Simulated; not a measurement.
# What GeP (F-43m) distorts into, part 2 of 3

Which phase does GeP (F-43m) fall into along its unstable mode, and how much energy does it gain?

DFT PBEsol, scalar-relativistic, plane waves, PAW; PAW set soft_1.

So far, highest frequency on the path or at a solved wavevector (cm⁻¹): step 2 (response at finite wavevector) 264. Also lowest frequency on the path (cm⁻¹): step 2 -123.

## 6. Relaxing from the distorted cell

Starting from the lowest point found, all atoms and the cell are let go, so that strain and other modes of the same symmetry can join in.

Contents of input.yaml:

```yaml
crystal:
  lattice:
    - [0.0, 0.0, -5.6085639862]
    - [5.6085639862, 0.0, 0.0]
    - [2.8042819931, -5.6085639862, -2.8042819931]
  atoms:
    - { symbol: Ge, position: [0.4926963318, 0.5073036682, 0.0] }
    - { symbol: Ge, position: [0.0073036682, -0.0073036682, 0.0] }
    - { symbol: Ge, position: [0.2573036682, 0.7573036682, 0.5] }
    - { symbol: Ge, position: [0.7426963318, 0.2426963318, 0.5] }
    - { symbol: P, position: [0.375, 0.375, 0.75] }
    - { symbol: P, position: [0.875, 0.875, 0.75] }
    - { symbol: P, position: [0.1053871365, 0.6053871365, 0.289225727] }
    - { symbol: P, position: [0.6446128635, 0.1446128635, 0.210774273] }
kpoints:
  mp_grid: { grid: [8, 8, 8] }
hamiltonian:
  xc: pbesol
  pseudopotentials: { kind: paw, paw: { folder: soft_1 }, xc_functional: pbe }
scf:
  occupations: { method: methfessel_paxton, width: 0.2 }
output:
  forces: true
  stress: true
  eigenvalues: true
relax:
  adjacent_minimum: "off"
  f_tol: 0.002
  max_steps: 120
  cell: { stress_tol: 0.03 }
```

The run is started by

```console
$ dft run input.yaml --threads 4 --pin off --max-ram 10240MiB --backend cpu --events-out ev --progress --plain --runs-dir out
```

Numbers of over 12 decimals in the logs are rounded to 6 here.

Log:

```text
[...]
Crystal: 8 atoms, lattice volume = 176.423 Å³
Basis set: ecut = 420 eV, 3467 PW (Γ), exchange–correlation on 80×80×96 points (8 copies of the dense FFT grid, shifted against one another)
Bands: 46, of which v1, the nominal top of the filled ones, is band 38 counted from 1 (37 counted from 0)
Symmetry: 8 space group operations
[...]
k-points: 59 of 512 (time reversal used)
[...]
SCF iter   1: F=—  HF=-19972.416255 eV  |F-HF|=—  |Δ(HF+E_count)|=         —  Δρ=3.01e-2  dr2=1.48e0  ethr=3.10e-3  ⟨swp⟩=7.8  Hψ=11633  notcnv=0
[...]
SCF iter   9: F=-19972.032751 eV  HF=-19972.032751 eV  |F-HF|=1.88e-9  |Δ(HF+E_count)|=  8.66e-10  S|Δr|=    0.00e0  Δρ=2.94e-6  dr2=2.63e-8  ethr=1.32e-10  ⟨swp⟩=11.9  Hψ=12596  notcnv=0
SCF 1 converged in 9 iterations: F = -19972.032751 eV  dr2 = 2.63e-8
[...]
relax step   1: F+E_penalty+E_count = -19972.03275066 eV  Δ(F+E_penalty+E_count) = +0.000e0 eV  max|allowed force component| = 2.482e-1 eV/Å  Δτ_max = 0.0000 Å  P = -0.284 GPa  Ω = 176.423 Å³  (9 SCF iters, dr2 threshold 1.00e-7 eV, accepted)
Crystal: 8 atoms, lattice volume = 174.902 Å³
Basis set: ecut = 420 eV, 3427 PW (Γ), exchange–correlation on 80×80×96 points (8 copies of the dense FFT grid, shifted against one another)
[...]
iter 1 solved again at ethr=9.07e-6 eV; its pass at ethr=3.10e-3 eV (dr2=6.89e-3 eV) is discarded
[...]
SCF iter   7: F=-19972.079016 eV  HF=-19972.079016 eV  |F-HF|=2.03e-8  |Δ(HF+E_count)|=   1.27e-7  S|Δr|=    0.00e0  Δρ=5.04e-6  dr2=3.85e-8  ethr=1.05e-9  ⟨swp⟩=7.4  Hψ=11672  notcnv=0
SCF 2 converged in 7 iterations: F = -19972.079016 eV  dr2 = 3.85e-8
[...]
relax step   2: F+E_penalty+E_count = -19972.07901632 eV  Δ(F+E_penalty+E_count) = -4.627e-2 eV  max|allowed force component| = 1.668e-1 eV/Å  Δτ_max = 0.0379 Å  P = -0.154 GPa  Ω = 174.902 Å³  energy of the carried Pulay correction = +2.256e-4 eV  (7 SCF iters, dr2 threshold 8.00e-7 eV, accepted)
Crystal: 8 atoms, lattice volume = 167.042 Å³
Basis set: ecut = 420 eV, 3251 PW (Γ), exchange–correlation on 80×80×96 points (8 copies of the dense FFT grid, shifted against one another)
[...]
SCF iter   8: F=-19972.278859 eV  HF=-19972.278859 eV  |F-HF|=3.89e-8  |Δ(HF+E_count)|=   2.95e-7  S|Δr|=    0.00e0  Δρ=7.13e-6  dr2=2.18e-7  ethr=1.05e-9  ⟨swp⟩=8.7  Hψ=11956  notcnv=0
SCF 3 converged in 8 iterations: F = -19972.278859 eV  dr2 = 2.18e-7
relax step   3: F+E_penalty+E_count = -19972.27885876 eV  Δ(F+E_penalty+E_count) = -1.998e-1 eV  max|allowed force component| = 3.940e-1 eV/Å  Δτ_max = 0.1941 Å  P = +0.167 GPa  Ω = 167.042 Å³  energy of the carried Pulay correction = +1.424e-3 eV  (8 SCF iters, dr2 threshold 8.00e-7 eV, accepted)
[... from here on, the SCF cycles and remarks between the steps are left out ...]
relax step   4: F+E_penalty+E_count = -19972.22291078 eV  Δ(F+E_penalty+E_count) = +5.595e-2 eV  max|allowed force component| = 6.025e-1 eV/Å  Δτ_max = 0.1017 Å  P = +0.421 GPa  Ω = 161.922 Å³  energy of the carried Pulay correction = +2.234e-3 eV  (7 SCF iters, dr2 threshold 8.00e-7 eV, rejected (line search))
relax step   5: F+E_penalty+E_count = -19972.37238309 eV  Δ(F+E_penalty+E_count) = -9.352e-2 eV  max|allowed force component| = 2.094e-1 eV/Å  Δτ_max = 0.0096 Å  P = -0.037 GPa  Ω = 166.166 Å³  energy of the carried Pulay correction = +1.560e-3 eV  (12 SCF iters, accepted)
relax step   6: F+E_penalty+E_count = -19972.43474178 eV  Δ(F+E_penalty+E_count) = -6.236e-2 eV  max|allowed force component| = 8.953e-2 eV/Å  Δτ_max = 0.0326 Å  P = -0.101 GPa  Ω = 165.736 Å³  energy of the carried Pulay correction = +1.628e-3 eV  (6 SCF iters, dr2 threshold 8.00e-7 eV, accepted)
relax step   7: F+E_penalty+E_count = -19972.43456958 eV  Δ(F+E_penalty+E_count) = +1.722e-4 eV  max|allowed force component| = 1.881e-1 eV/Å  Δτ_max = 0.1500 Å  P = -0.343 GPa  Ω = 167.691 Å³  energy of the carried Pulay correction = +1.323e-3 eV  (7 SCF iters, dr2 threshold 5.01e-7 eV, accepted)
relax step   8: F+E_penalty+E_count = -19972.45453394 eV  Δ(F+E_penalty+E_count) = -1.996e-2 eV  max|allowed force component| = 1.334e-2 eV/Å  Δτ_max = 0.0601 Å  P = -0.000 GPa  Ω = 166.952 Å³  energy of the carried Pulay correction = +1.438e-3 eV  (6 SCF iters, dr2 threshold 8.00e-7 eV, accepted)
relax step   9: F+E_penalty+E_count = -19972.45482692 eV  Δ(F+E_penalty+E_count) = -2.930e-4 eV  max|allowed force component| = 6.156e-3 eV/Å  Δτ_max = 0.0158 Å  P = +0.008 GPa  Ω = 166.475 Å³  energy of the carried Pulay correction = +1.512e-3 eV  (7 SCF iters, dr2 threshold 1.11e-8 eV, accepted)
relax step  10: F+E_penalty+E_count = -19972.45522399 eV  Δ(F+E_penalty+E_count) = -3.971e-4 eV  max|allowed force component| = 1.607e-3 eV/Å  Δτ_max = 0.0013 Å  P = +0.005 GPa  Ω = 166.680 Å³  energy of the carried Pulay correction = +1.480e-3 eV  (4 SCF iters, dr2 threshold 1.01e-7 eV, accepted)
relax step  11: F+E_penalty+E_count = -19972.45846396 eV  Δ(F+E_penalty+E_count) = -3.240e-3 eV  max|allowed force component| = 1.189e-3 eV/Å  Δτ_max = 0.0000 Å  P = +0.041 GPa  Ω = 166.680 Å³  stress off target by 1.38e-1 GPa  SCF on the basis re-selected at this cell (its energy is not comparable with the rows above)  (7 SCF iters)
relax step  12: F+E_penalty+E_count = -19972.45854448 eV  Δ(F+E_penalty+E_count) = -8.052e-5 eV  max|allowed force component| = 9.772e-4 eV/Å  Δτ_max = 0.0016 Å  P = -0.006 GPa  Ω = 166.757 Å³  energy of the carried Pulay correction = -1.388e-5 eV  (5 SCF iters, dr2 threshold 4.74e-8 eV, accepted)
[...]
SCF iter   1: F=—  HF=-19972.458544 eV  |F-HF|=—  |Δ(HF+E_count)|=         —  Δρ=2.06e-5  dr2=3.16e-8  ethr=8.43e-7  ⟨swp⟩=3.5  Hψ=18598  notcnv=0
eigensolver tolerance schedule: the retry pair's looser diagonalisation over-reported the residual by 20253.12 of it (diagonalisation noise at an unbounded share of the residual, at the tolerance the schedule requests for it); recorded, not acted on — ethr = c·dr2/N_el stays at c = 1.0e-1
SCF iter   2: F=—  HF=-19972.458557 eV  |F-HF|=—  |Δ(HF+E_count)|=   1.32e-5  S|Δr|=    0.00e0  Δρ=1.05e-5  dr2=1.17e-8  ethr=4.16e-11  ⟨swp⟩=4.2  Hψ=8104  notcnv=0
[...]
SCF iter   6: F=-19972.458558 eV  HF=-19972.458558 eV  |F-HF|=3.64e-12  |Δ(HF+E_count)|=  1.89e-10  S|Δr|=    0.00e0  Δρ=4.07e-8  dr2=3.28e-12  ethr=1.00e-12  ⟨swp⟩=8.9  Hψ=15922  notcnv=0
SCF 13 converged in 6 iterations: F = -19972.458558 eV  dr2 = 3.28e-12
relax step  13: F+E_penalty+E_count = -19972.45855788 eV  Δ(F+E_penalty+E_count) = -1.340e-5 eV  max|allowed force component| = 9.750e-4 eV/Å  Δτ_max = 0.0000 Å  P = -0.006 GPa  Ω = 166.757 Å³  stress off target by 6.30e-3 GPa  SCF on the basis re-selected at this cell (its energy is not comparable with the rows above)  (6 SCF iters)
[...]
SCF converged after 6 iterations
[...]
Free energy (F): -19972.458558 eV
[...]
Internal energy: -19972.453576 eV  (E = F + TS)
E sigma→0 (E₀):  -19972.457312 eV
Entropy (-TS):   -0.004982 eV (-0.623 meV/atom)
Fermi energy:    8.102618 eV
[...]
--- Forces (eV/Å), atoms counted from 1 ---
  atom   1  Ge     0.00003719     0.00061832     0.00003719
  atom   2  Ge    -0.00003719     0.00061832    -0.00003719
  atom   3  Ge     0.00003719    -0.00061832    -0.00003719
  atom   4  Ge    -0.00003719    -0.00061832     0.00003719
  atom   5  P     -0.00000000     0.00000000    -0.00000000
  atom   6  P     -0.00000000     0.00000000     0.00000000
  atom   7  P     -0.00000000     0.00097501     0.00000000
  atom   8  P     -0.00000000    -0.00097501     0.00000000
  max |Σ_I F_I| component: 9.54e-17 eV/Å
--- Stress (GPa, compression-positive) ---
       -0.006300       0.000000       0.000000
        0.000000      -0.006220       0.000000
        0.000000       0.000000      -0.006300
  P = ⅓ Tr σ = -0.0063 GPa (-0.063 kbar)
--- Band table (eV; the first three rows and the last of 59) ---
  k-point 0: bands = [... 34 lower, 6.2141, 6.9521, 6.9521, 8.4795, 8.8983, 9.0000, 9.0000, 9.5863, ... 4 higher]
  k-point 1: bands = [... 34 lower, 6.7753, 6.7753, 6.9969, 8.3734, 8.6547, 8.6547, 8.9094, 9.2124, ... 4 higher]
  k-point 2: bands = [... 34 lower, 6.3818, 6.3818, 7.5168, 7.9735, 7.9735, 8.3785, 8.4478, 8.8810, ... 4 higher]
  k-point 58: bands = [... 34 lower, 6.2298, 6.3972, 7.5769, 8.0028, 8.0028, 8.1474, 10.5311, 10.7808, ... 4 higher]
--- Relaxed structure (11 steps of the walk, 10 accepted, 2 SCFs on fresh bases) ---
  F+E_penalty+E_count = -19972.45855788 eV   max|allowed force component| = 9.750e-4 eV/Å   (the final SCF, on the basis selected at the relaxed cell)
  cell:  # Å, volume = 166.7574 Å³
    - [0.0, 0, -5.169609]
    - [5.169609, 0, 0.0]
    - [2.584805, -6.239785, -2.584805]
  atoms:
    - { symbol: Ge, position: [0.478081, 0.523564, -0.00164525] }
    - { symbol: Ge, position: [0.023564, -0.021919, -0.00164525] }
    - { symbol: Ge, position: [0.271919, 0.771919, 0.501645] }
    - { symbol: Ge, position: [0.726436, 0.226436, 0.501645] }
    - { symbol: P, position: [0.375, 0.375, 0.75] }
    - { symbol: P, position: [0.875, 0.875, 0.75] }
    - { symbol: P, position: [0.103244, 0.603244, 0.293512] }
    - { symbol: P, position: [0.646756, 0.146756, 0.206488] }
```

Wall time 2.4 min (4 threads of Arm Neoverse V2, shared host); peak memory 0.72 GiB; 9.4 min of CPU time.

Relaxation path:

```tsv
step	energy less that of the first step (eV)	largest force component (eV/Å)	pressure (GPa)	volume (Å³)
1	0.0000	0.2482	-0.28	176.42
2	-0.0463	0.1668	-0.15	174.90
3	-0.2461	0.3940	0.17	167.04
4	-0.1902	0.6025	0.42	161.92
5	-0.3396	0.2094	-0.04	166.17
6	-0.4020	0.0895	-0.10	165.74
7	-0.4018	0.1881	-0.34	167.69
8	-0.4218	0.0133	0.00	166.95
9	-0.4221	0.0062	0.01	166.47
10	-0.4225	0.0016	0.01	166.68
11*	-0.4257	0.0012	0.04	166.68
12	-0.4258	0.0010	-0.01	166.76
13*	-0.4258	0.0010	-0.01	166.76
```

Relaxation steps marked * repeat the geometry before them on a plane-wave basis chosen anew for their cell, so energy and pressure can jump there. Relaxation step 4 was tried and not accepted.

The run keeps the 8 symmetry operations that it works with, so distortions that break them were not tested.

```tsv
conventional cell, symmetrised	before	after	change
a (Å)	5.609	5.170	-7.8 %
b (Å)	5.609	5.170	-7.8 %
c (Å)	11.217	12.480	+11.3 %
volume (Å³/atom)	22.05	20.84	-5.5 %
```

The atoms that moved most (Å, as changes of fractional coordinates times the final cell):

```tsv
atom	dx	dy	dz	length
Ge4	-0.080	-0.010	0.080	0.113
Ge1	0.080	0.010	0.080	0.113
Ge2	-0.080	0.010	-0.080	0.113
Ge3	0.080	-0.010	-0.080	0.113
P7	0.000	-0.027	0.000	0.027
P8	0.000	0.027	0.000	0.027
```

Numbers from this step:

```
pressure        : -0.006274 GPa
volume per atom : 20.84 Å³
```

The distorted start has space group I-42m; the relaxation ends in I-42m.

## 7. The new phase in its own primitive cell

The relaxed structure is symmetrised, reduced to its primitive cell and relaxed tightly, as its phonons need.

input.yaml, the sections that differ from step 6:

```yaml
crystal:
  lattice:
    - [-2.5848045464, 2.5848045464, 6.2397854116]
    - [2.5848045464, -2.5848045464, 6.2397854116]
    - [2.5848045464, 2.5848045464, -6.2397854116]
  atoms:
    - { symbol: Ge, position: [0.3514362335, 0.3514362335, 0.4545177141] }
    - { symbol: Ge, position: [0.8969185194, 0.8969185194, 0.5454822859] }
    - { symbol: Ge, position: [0.6485637665, 0.1030814806, 0.0] }
    - { symbol: Ge, position: [0.1030814806, 0.6485637665, 0.0] }
    - { symbol: P, position: [0.0, 0.5, 0.5] }
    - { symbol: P, position: [0.5, 0.0, 0.5] }
    - { symbol: P, position: [0.2717560013, 0.2717560013, 0.0] }
    - { symbol: P, position: [0.7282439987, 0.7282439987, 0.0] }
kpoints:
  mp_grid: { grid: [10, 10, 10] }
relax:
  adjacent_minimum: "off"
  f_tol: 0.001
  max_steps: 60
  cell: { stress_tol: 0.01 }
# hamiltonian, scf, output: as in step 6
```

Log:

```text
[...]
Crystal: 8 atoms, lattice volume = 166.757 Å³
Basis set: ecut = 420 eV, 3253 PW (Γ), exchange–correlation on 100×100×100 points (8 copies of the dense FFT grid, shifted against one another)
Bands: 46, of which v1, the nominal top of the filled ones, is band 38 counted from 1 (37 counted from 0)
Symmetry: 8 space group operations
[...]
- [2.583682, 2.583682, -6.245810]
  atoms:
    - { symbol: Ge, position: [0.352870, 0.352870, 0.457186] }
    - { symbol: Ge, position: [0.895684, 0.895684, 0.542814] }
    - { symbol: Ge, position: [0.647130, 0.104316, 0.0] }
    - { symbol: Ge, position: [0.104316, 0.647130, 0.0] }
    - { symbol: P, position: [0, 0.5, 0.5] }
    - { symbol: P, position: [0.5, 0, 0.5] }
    - { symbol: P, position: [0.270506, 0.270506, 0] }
    - { symbol: P, position: [0.729494, 0.729494, 0] }
[key lines of the parts left out:]
SCF converged after 9 iterations
Free energy (F): -19972.466752 eV
Fermi energy:    8.125474 eV
P = ⅓ Tr σ = 0.0011 GPa (0.011 kbar)
```

Run time: 1.9 min. Hardware: 4 threads; peak memory 0.91 GiB; 7.5 min of CPU time.

The steps of the relaxation:

```tsv
step	energy less that of the first step (eV)	largest force component (eV/Å)	pressure (GPa)	volume (Å³)
1	0.0000	0.0236	-0.03	166.76
2	-0.0002	0.0171	-0.02	166.73
3	-0.0004	0.0021	0.01	166.81
4	-0.0005	0.0022	-0.01	166.79
5	-0.0005	0.0002	0.00	166.77
6*	-0.0005	0.0002	0.00	166.77
```

Relaxation steps marked * repeat the geometry before them on a plane-wave basis chosen anew for their cell, so energy and pressure can jump there.

The run keeps the 8 symmetry operations that it works with, so distortions that break them were not tested.

```tsv
conventional cell, symmetrised	before	after	change
a (Å)	5.170	5.167	-0.0 %
b (Å)	5.170	5.167	-0.0 %
c (Å)	12.480	12.492	+0.1 %
volume (Å³/atom)	20.84	20.85	+0.0 %
```

The atoms that moved most (Å, as changes of fractional coordinates times the final cell):

```tsv
atom	dx	dy	dz	length
P8	0.000	0.000	0.016	0.016
P7	0.000	0.000	-0.016	0.016
Ge1	0.007	0.007	0.001	0.010
Ge4	-0.007	0.007	-0.001	0.010
Ge3	0.007	-0.007	-0.001	0.010
Ge2	-0.007	-0.007	0.001	0.010
```

This step gave:

```
pressure        : 0.001055 GPa
volume per atom : 20.85 Å³
```

The largest force component left is 0.21 meV/Å and the pressure is 0.001 GPa, within the tolerances set. The cell now holds 20.85 Å³/atom.

(Part 2 of 3 ends here.)

[Logs are printed without paths, hosts, clocks, repeated set-up lines and the standing remarks that a program may print on its own settings, such as how far it seeks lower states.]

[Hosts, paths, dates, database ids (printed as entryN), source tags and the programs' standing remarks are cut or masked in the printed files.]
